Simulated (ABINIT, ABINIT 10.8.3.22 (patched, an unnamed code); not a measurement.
# Quasiparticle gap of Ca2Pb (Fm-3m) in ABINIT

How does a plane-wave GW calculation on Ca2Pb (Fm-3m) run from the first input to the gap?

Main program and level: ABINIT 10.8.3.22 (patched build); LDA and many-body steps on it, plane waves.

**1. The starting structure**

Symmetry: Fm-3m, No. 225, cubic system. The conventional cell has a = 7.603 Å, b = 7.603 Å, c = 7.603 Å, α = 90.00°, β = 90.00°, γ = 90.00°. Nearest to Ca lie 4 Pb at 3.29 Å. Nearest to Pb lie 8 Ca at 3.29 Å. Farther neighbours are not listed.

The cell and positions are those that the Materials Project relaxed with its own functionals (PBE, PBE+U or r2SCAN), kept fixed. Spin-orbit coupling is left out unless a step names it.

**2. Ground state**

This step: ABINIT 10.8.3.22 (patched build); DFT, LDA, plane waves, norm-conserving pseudopotentials.

The ground-state density comes first.

run.abi reads:

```
acell 3*1.0 Angstrom
rprim 
  0.000000000000 3.801573480000 3.801573480000
  3.801573480000 0.000000000000 3.801573480000
  3.801573480000 3.801573480000 0.000000000000
ntypat 2
znucl 20 82
natom 3
typat 1 1 2
xred 
  0.750000000000 0.750000000000 0.750000000000
  0.250000000000 0.250000000000 0.250000000000
  0.000000000000 0.000000000000 0.000000000000
pp_dirpath "pseudos"
pseudos "Ca.upf, Pb.upf"
ecut 30
ngkpt 6 6 6
nshiftk 1
shiftk 0 0 0
kptopt 1
chksymbreak 0
nband 22
occopt 1
tolvrs 1e-10
nstep 60
prtwf 0
optforces 0
optstress 0
indata_prefix "in"
outdata_prefix "out"
tmpdata_prefix "tmp"
```

Run with:

```bash
$ abinit run.abi > log
```

Numbers of over 12 decimals in the logs are rounded to 6 here.

What it wrote:

```text
.Version 10.8.3.22 of ABINIT. v10.8.2 released Aug 2026.

 Symmetries : space group Fm -3 m (#225); Bravais cF (face-center cubic)
================================================================================
 Values of the parameters that define the memory need of the present run
     intxc =       0    ionmov =       0      iscf =       7    lmnmax =       6
     lnmax =       6     mgfft =      54  mpssoang =       3    mqgrid =    3001
     natom =       3  nloc_mem =       1    nspden =       1   nspinor =       1
    nsppol =       1      nsym =      48    n1xccc =    2501    ntypat =       2
    occopt =       1   xclevel =       1
-    mband =          22        mffmem =           1         mkmem =          16
       mpw =        5846          nfft =      157464          nkpt =          16
================================================================================
  Rough estimation (10% accuracy) of disk space for files :
================================================================================

--------------------------------------------------------------------------------
------------- Echo of variables that govern the present computation ------------
--------------------------------------------------------------------------------
 -outvars: echo values of preprocessed input variables --------
            acell      1.8897261259E+00  1.8897261259E+00  1.8897261259E+00 Bohr

      chksymbreak           0
             ecut      3.00000000E+01 Hartree
-          fftalg         112

              ixc       -1012
              kpt      0.00000000E+00  0.00000000E+00  0.00000000E+00
                       1.66666667E-01  0.00000000E+00  0.00000000E+00
                       3.33333333E-01  0.00000000E+00  0.00000000E+00
                       5.00000000E-01  0.00000000E+00  0.00000000E+00
                       1.66666667E-01  1.66666667E-01  0.00000000E+00
                       3.33333333E-01  1.66666667E-01  0.00000000E+00
                       5.00000000E-01  1.66666667E-01  0.00000000E+00
                      -3.33333333E-01  1.66666667E-01  0.00000000E+00
                      -1.66666667E-01  1.66666667E-01  0.00000000E+00
   [... 5 further rows ...]
                      -3.33333333E-01  3.33333333E-01  1.66666667E-01
                      -3.33333333E-01  5.00000000E-01  1.66666667E-01
         kptrlatt        6    0    0      0    6    0      0    0    6
          kptrlen      6.09576905E+01
P           mkmem          16
            natom           3
            nband          22
            ngfft          54      54      54
             nkpt          16
            nstep          60
             nsym          48
           ntypat           2
              occ      2.000000  2.000000  2.000000  2.000000  2.000000  2.000000
                       2.000000  2.000000  2.000000  2.000000  2.000000  2.000000
                       2.000000  2.000000  2.000000  2.000000  2.000000  0.000000
                       0.000000  0.000000  0.000000  0.000000
        optforces           0
        optstress           0
            prtwf           0
            rprim      0.0000000000E+00  3.8015734800E+00  3.8015734800E+00
[...]
spgroup         225

           tolvrs      1.00000000E-10

             xred      7.5000000000E-01  7.5000000000E-01  7.5000000000E-01
[...]
znucl       20.00000   82.00000

================================================================================

 chkinp: Checking input parameters for consistency.

================================================================================
== DATASET  1 ==================================================================
-   mpi_nproc: 1, omp_nthreads: -1 (-1 if OMP is not activated)

--- !DatasetInfo
iteration_state: {dtset: 1, }
dimensions: {natom: 3, nkpt: 16, mband: 22, nsppol: 1, nspinor: 1, nspden: 1, mpw: 5846, }
cutoff_energies: {ecut:  30.0, pawecutdg:  -1.0, }
electrons: {nelect:   3.40000000E+01, charge:   0.00000000E+00, occopt:   1.00000000E+00, tsmear:   1.00000000E-02, }

 Real(R)+Recip(G) space primitive vectors, cartesian coordinates (Bohr,Bohr^-1):
 R(1)=  0.0000000  7.1839327  7.1839327  G(1)= -0.0695998  0.0695998  0.0695998
 R(2)=  7.1839327  0.0000000  7.1839327  G(2)=  0.0695998 -0.0695998  0.0695998
 R(3)=  7.1839327  7.1839327  0.0000000  G(3)=  0.0695998  0.0695998 -0.0695998
 Unit cell volume ucvol=  7.4150958E+02 bohr^3
 Angles (23,13,12)=  6.00000000E+01  6.00000000E+01  6.00000000E+01 degrees

 getcut: wavevector=  0.0000  0.0000  0.0000  ngfft=  54  54  54
         ecut(hartree)=     30.000   => boxcut(ratio)=   2.15645

--- Pseudopotential description ------------------------------------------------
- Ca Generated using ONCVPSP code by D. R. Hamann
- 20.00000  10.00000  180309                  znucl, zion, pspdat
12 -1012 2 -1 1724                            pspcod,pspxc,lmax,lloc,mmax
     nproj     2     2     2
  pspatm : epsatm=   12.51424511
         --- l  ekb(1:nproj) -->
[...]
pspatm: atomic psp has been read  and splines computed

- Pb Generated using ONCVPSP code by D. R. Hamann
- 82.00000  14.00000  180309                  znucl, zion, pspdat
12 -1012 2 -1 1638                            pspcod,pspxc,lmax,lloc,mmax
     nproj     2     2     2
  pspatm : epsatm=   44.14136491
         --- l  ekb(1:nproj) -->
[...]
pspatm: atomic psp has been read  and splines computed

   2.35177507E+03                                ecore*ucvol(ha*bohr**3)
--------------------------------------------------------------------------------

_setup2: Arith. and geom. avg. npw (full set) are    5817.458    5817.437

================================================================================

--- !BeginCycle
iteration_state: {dtset: 1, }
solver: {iscf: 7, nstep: 60, nline: 4, wfoptalg: 0, }
tolerances: {tolvrs: 1.00E-10, }

     iter   Etot(hartree)      deltaE(h)  residm     vres2
 ETOT  1  -147.32749478006    -1.473E+02 4.056E-01 1.102E+02
 ETOT  2  -147.67216872077    -3.447E-01 7.743E-03 7.699E+00
 ETOT  3  -147.67330840397    -1.140E-03 2.953E-03 1.745E+00
 ETOT  4  -147.67349458621    -1.862E-04 1.612E-03 3.946E-01
 ETOT  5  -147.67352833853    -3.375E-05 1.428E-03 7.488E-03
 ETOT  6  -147.67353126772    -2.929E-06 1.640E-03 3.583E-04
 ETOT  7  -147.67353175944    -4.917E-07 1.006E-03 4.641E-05
 ETOT  8  -147.67353185659    -9.716E-08 1.367E-03 4.913E-06
 ETOT  9  -147.67353187583    -1.924E-08 9.775E-04 7.868E-07
 ETOT 10  -147.67353187976    -3.924E-09 8.691E-04 1.209E-07
 ETOT 11  -147.67353188055    -7.954E-10 7.542E-04 4.045E-08
 ETOT 12  -147.67353188071    -1.590E-10 5.934E-04 7.228E-10
 ETOT 13  -147.67353188075    -3.894E-11 4.824E-04 9.544E-10
 ETOT 14  -147.67353188076    -9.095E-12 3.545E-04 1.776E-11

 At SCF step   14       vres2   =  1.78E-11 < tolvrs=  1.00E-10 =>converged.

--- !ResultsGS
iteration_state: {dtset: 1, }
comment   : Summary of ground state results
lattice_vectors:
- [  0.0000000,   7.1839327,   7.1839327, ]
- [  7.1839327,   0.0000000,   7.1839327, ]
- [  7.1839327,   7.1839327,   0.0000000, ]
lattice_lengths: [  10.15962,   10.15962,   10.15962, ]
lattice_angles: [ 60.000,  60.000,  60.000, ] # degrees, (23, 13, 12)
lattice_volume:   7.4150958E+02
convergence: {deltae: -9.095E-12, res2:  1.776E-11, residm:  3.545E-04, diffor:  0.000E+00, }
etotal    :  -1.47673532E+02
entropy   :   0.00000000E+00
fermie    :   1.20238230E-01
cartesian_stress_tensor: null
pressure_GPa: null
xred      :
- [  7.5000E-01,   7.5000E-01,   7.5000E-01, Ca]
- [  2.5000E-01,   2.5000E-01,   2.5000E-01, Ca]
- [  0.0000E+00,   0.0000E+00,   0.0000E+00, Pb]
cartesian_forces: null
force_length_stats: {min: null, max: null, mean: null, }

 Integrated electronic density in atomic spheres:
 ------------------------------------------------
 Atom  Sphere_radius  Integrated_density
[...]
2        2.00000          7.56899215
    3        2.00000         10.05772113
================================================================================

 ----iterations are completed or convergence reached----

 Mean square residual over all n,k,spin=   57.621E-07; max=  35.451E-05
 reduced coordinates (array xred) for    3 atoms
       0.750000000000      0.750000000000      0.750000000000
       0.250000000000      0.250000000000      0.250000000000
       0.000000000000      0.000000000000      0.000000000000
 rms dE/dt=  0.0000E+00; max dE/dt=  0.0000E+00; dE/dt below (all hartree)
    1       0.000000000000      0.000000000000      0.000000000000
    2       0.000000000000      0.000000000000      0.000000000000
    3       0.000000000000      0.000000000000      0.000000000000

 cartesian coordinates (angstrom) at end:
    1      5.702360     5.702360     5.702360
    2      1.900787     1.900787     1.900787
    3      0.000000     0.000000     0.000000
 length scales=  1.889726125908  1.889726125908  1.889726125908 bohr
              =  1.000000000000  1.000000000000  1.000000000000 angstroms
 prteigrs : about to open file out_EIG
 Fermi (or HOMO) energy (hartree) =   0.12024   Average Vxc (hartree)=  -0.32053
 Eigenvalues (hartree) for nkpt=  16  k points:
 kpt#   1, nband= 22, wtk=  0.00463, kpt=  0.0000  0.0000  0.0000 (reduced coord)
  -1.37516   -1.37436   -0.68701   -0.68701   -0.68701   -0.68388   -0.68388   -0.68388
  -0.44264   -0.44264   -0.44264   -0.44146   -0.44146   -0.16692    0.11230    0.11230
   0.11230    0.15274    0.18699    0.18699    0.28457    0.28699
 prteigrs : prtvol=0 or 1, do not print more k-points.

--- !EnergyTerms
iteration_state     : {dtset: 1, }
comment             : Components of total free energy in Hartree
kinetic             :  6.07045076310444E+01
hartree             :  3.74844660536965E+01
xc                  : -3.42487637913456E+01
Ewald energy        : -8.63954395408478E+01
psp_core            :  3.17160444284959E+00
local_psp           : -1.20592750409794E+02
non_local_psp       : -7.79715626636104E+00
total_energy        : -1.47673531880759E+02
total_energy_eV     : -4.01840151431551E+03
band_energy         : -1.78947651203628E+01

== END DATASET(S) ==============================================================
================================================================================

 -outvars: echo values of variables after computation  --------
           etotal     -1.4767353188E+02
            nband          22
             nkpt          16
          spgroup         225
 [... the other variables as echoed above ...]

 Calculation completed.
```

Wall time 1.8 min (1 MPI rank of Arm Neoverse V1, shared host); peak memory 0.12 GiB.

Numbers from this step:

| Item | Value |
| --- | --- |
| total energy | -4018.4015 eV |
| gap | 0.6721 eV |
| k of the valence top | 0.5, 0, 0 |
| k of the conduction bottom | 0.5, 0.5, 0 |
| least direct gap | 0.7222 eV |

The gap is indirect, with the least direct gap 0.05 eV higher.

**3. Empty states on the mesh, 2×2×2 mesh, 213 bands**

The sums over transitions need many empty states on a uniform mesh; this step solves for them.

run.abi: that of step 2 with these lines changed.

```diff
@@ -16,3 +16,3 @@
 ecut 30
-ngkpt 6 6 6
+ngkpt 2 2 2
 nshiftk 1
@@ -21,9 +21,10 @@
 chksymbreak 0
-nband 22
-occopt 1
-tolvrs 1e-10
+iscf -2
+irdden 1
+istwfk *1
+nband 213
+nbdbuf 18
+tolwfr 1e-09
 nstep 60
-prtwf 0
-optforces 0
-optstress 0
+prtvol 0
 indata_prefix "in"
```

Run with:

```bash
$ abinit run.abi > log
```

What it wrote:

```text
.Version 10.8.3.22 of ABINIT. v10.8.2 released Aug 2026.

 Symmetries : space group Fm -3 m (#225); Bravais cF (face-center cubic)
[... echo of the input left out ...]
== DATASET  1 ==================================================================
-   mpi_nproc: 1, omp_nthreads: -1 (-1 if OMP is not activated)

--- !DatasetInfo
iteration_state: {dtset: 1, }
dimensions: {natom: 3, nkpt: 3, mband: 213, nsppol: 1, nspinor: 1, nspden: 1, mpw: 5817, }
cutoff_energies: {ecut:  30.0, pawecutdg:  -1.0, }
electrons: {nelect:   3.40000000E+01, charge:   0.00000000E+00, occopt:   1.00000000E+00, tsmear:   1.00000000E-02, }

 Real(R)+Recip(G) space primitive vectors, cartesian coordinates (Bohr,Bohr^-1):
 R(1)=  0.0000000  7.1839327  7.1839327  G(1)= -0.0695998  0.0695998  0.0695998
 R(2)=  7.1839327  0.0000000  7.1839327  G(2)=  0.0695998 -0.0695998  0.0695998
 R(3)=  7.1839327  7.1839327  0.0000000  G(3)=  0.0695998  0.0695998 -0.0695998
 Unit cell volume ucvol=  7.4150958E+02 bohr^3
 Angles (23,13,12)=  6.00000000E+01  6.00000000E+01  6.00000000E+01 degrees

 getcut: wavevector=  0.0000  0.0000  0.0000  ngfft=  54  54  54
         ecut(hartree)=     30.000   => boxcut(ratio)=   2.15645

--- Pseudopotential description ------------------------------------------------
- Ca Generated using ONCVPSP code by D. R. Hamann
- 20.00000  10.00000  180309                  znucl, zion, pspdat
12 -1012 2 -1 1724                            pspcod,pspxc,lmax,lloc,mmax
     nproj     2     2     2
  pspatm : epsatm=   12.51424511
         --- l  ekb(1:nproj) -->
             0   10.026170    0.975458
             1    2.942990    0.445396
             2   -3.490458   -1.115963
 pspatm: atomic psp has been read  and splines computed

- Pb Generated using ONCVPSP code by D. R. Hamann
- 82.00000  14.00000  180309                  znucl, zion, pspdat
12 -1012 2 -1 1638                            pspcod,pspxc,lmax,lloc,mmax
     nproj     2     2     2
  pspatm : epsatm=   44.14136491
         --- l  ekb(1:nproj) -->
[...]
pspatm: atomic psp has been read  and splines computed

--------------------------------------------------------------------------------

================================================================================
 prteigrs : about to open file out_EIG
 Non-SCF case, kpt    1 (  0.00000  0.00000  0.00000), residuals and eigenvalues=
  3.71E-10  4.13E-10  3.82E-10  5.25E-10  8.27E-10  4.05E-10  5.32E-10  6.11E-10
  1.64E-10  1.78E-10  2.65E-10  1.53E-10  1.81E-10  1.12E-10  7.06E-11  1.34E-10
  3.86E-10  3.94E-10  1.74E-10  2.41E-10  1.33E-10  5.26E-10  7.72E-10  2.19E-10
[...]
1.52E-04  1.07E-05  3.90E-05  8.78E-04  1.43E-03
 -1.3752E+00 -1.3744E+00 -6.8701E-01 -6.8701E-01 -6.8701E-01 -6.8388E-01
 -6.8388E-01 -6.8388E-01 -4.4264E-01 -4.4264E-01 -4.4264E-01 -4.4146E-01
 -4.4146E-01 -1.6692E-01  1.1230E-01  1.1230E-01  1.1230E-01  1.5274E-01
[...]
2.8649E+00  2.8971E+00  2.8971E+00  2.8971E+00  2.8978E+00  2.9406E+00
  2.9406E+00  2.9406E+00  3.0013E+00  3.0014E+00  3.0023E+00  3.0107E+00
[...]
prteigrs : prtvol=0 or 1, do not print more k-points.

--- !ResultsGS
iteration_state: {dtset: 1, }
comment   : Summary of ground state results
lattice_vectors:
- [  0.0000000,   7.1839327,   7.1839327, ]
- [  7.1839327,   0.0000000,   7.1839327, ]
- [  7.1839327,   7.1839327,   0.0000000, ]
lattice_lengths: [  10.15962,   10.15962,   10.15962, ]
lattice_angles: [ 60.000,  60.000,  60.000, ] # degrees, (23, 13, 12)
lattice_volume:   7.4150958E+02
convergence: {deltae:  0.000E+00, res2:  0.000E+00, residm:  9.950E-10, diffor:  0.000E+00, }
etotal    :  -1.47673532E+02
entropy   :   0.00000000E+00
fermie    :   1.20238230E-01
cartesian_stress_tensor: null
pressure_GPa: null
xred      :
- [  7.5000E-01,   7.5000E-01,   7.5000E-01, Ca]
- [  2.5000E-01,   2.5000E-01,   2.5000E-01, Ca]
- [  0.0000E+00,   0.0000E+00,   0.0000E+00, Pb]
cartesian_forces: null
force_length_stats: {min: null, max: null, mean: null, }

 Integrated electronic density in atomic spheres:
 ------------------------------------------------
 Atom  Sphere_radius  Integrated_density
[...]
================================================================================

 ----iterations are completed or convergence reached----

 Mean square residual over all n,k,spin=   45.815E-11; max=  99.501E-11
 reduced coordinates (array xred) for    3 atoms
[...]
0.250000000000      0.250000000000      0.250000000000
       0.000000000000      0.000000000000      0.000000000000

 cartesian coordinates (angstrom) at end:
    1      5.702360     5.702360     5.702360
    2      1.900787     1.900787     1.900787
    3      0.000000     0.000000     0.000000
 length scales=  1.889726125908  1.889726125908  1.889726125908 bohr
              =  1.000000000000  1.000000000000  1.000000000000 angstroms
 prteigrs : about to open file out_EIG
 Eigenvalues (hartree) for nkpt=   3  k points:
 kpt#   1, nband=213, wtk=  0.12500, kpt=  0.0000  0.0000  0.0000 (reduced coord)
[...]
2.76655    2.79343    2.83300    2.83300    2.83300    2.86492    2.86492    2.89714
   2.89714    2.89714    2.89780    2.94059    2.94060    2.94060    3.00126    3.00137
   3.00227    3.01073    3.01082    3.01323    3.03972
 prteigrs : prtvol=0 or 1, do not print more k-points.

== END DATASET(S) ==============================================================
================================================================================

 -outvars: echo values of variables after computation  --------
            nband         213
             nkpt           3
          spgroup         225
 [... the other variables as echoed above ...]

 Calculation completed.
```

Wall time 2.9 min (1 MPI rank); peak memory 0.14 GiB.

Numbers from this step:

| Property | Result |
| --- | --- |
| gap | 0.6721 eV |
| k of the valence top | 0.5, 0, 0 |
| k of the conduction bottom | 0.5, 0.5, 0 |
| least direct gap | 0.7222 eV |
| k points computed | 3 |
| lowest point of the top converged band, above the valence top | 70.6636 eV |

On this mesh the gap is 0.672 eV.

(Continued in part 2 of 2.)

[Paths, hosts, dates, memory and timing lines, banners, echoed tables and standing remarks are left out of the program output.]

[Logs are printed without paths, hosts, clocks, repeated set-up lines and the standing remarks that a program may print on its own settings, such as how far it seeks lower states.]

[Runs of the session that timed out or met a known fault of the program may be left out.]

[Hosts, paths, dates, database ids (printed as entryN), source tags and the programs' standing remarks are cut or masked in the printed files.]

[G0W0 gaps are taken among the corrected bands and points alone; a level outside them can change the order at an edge.]

[Where the unnamed code stands beside ABINIT at settings called matched, ABINIT's density can come from a denser mesh and the files from another edition; pairs whose starting gaps differed by over 0.03 eV were left out, so agreement reads better than it is.]
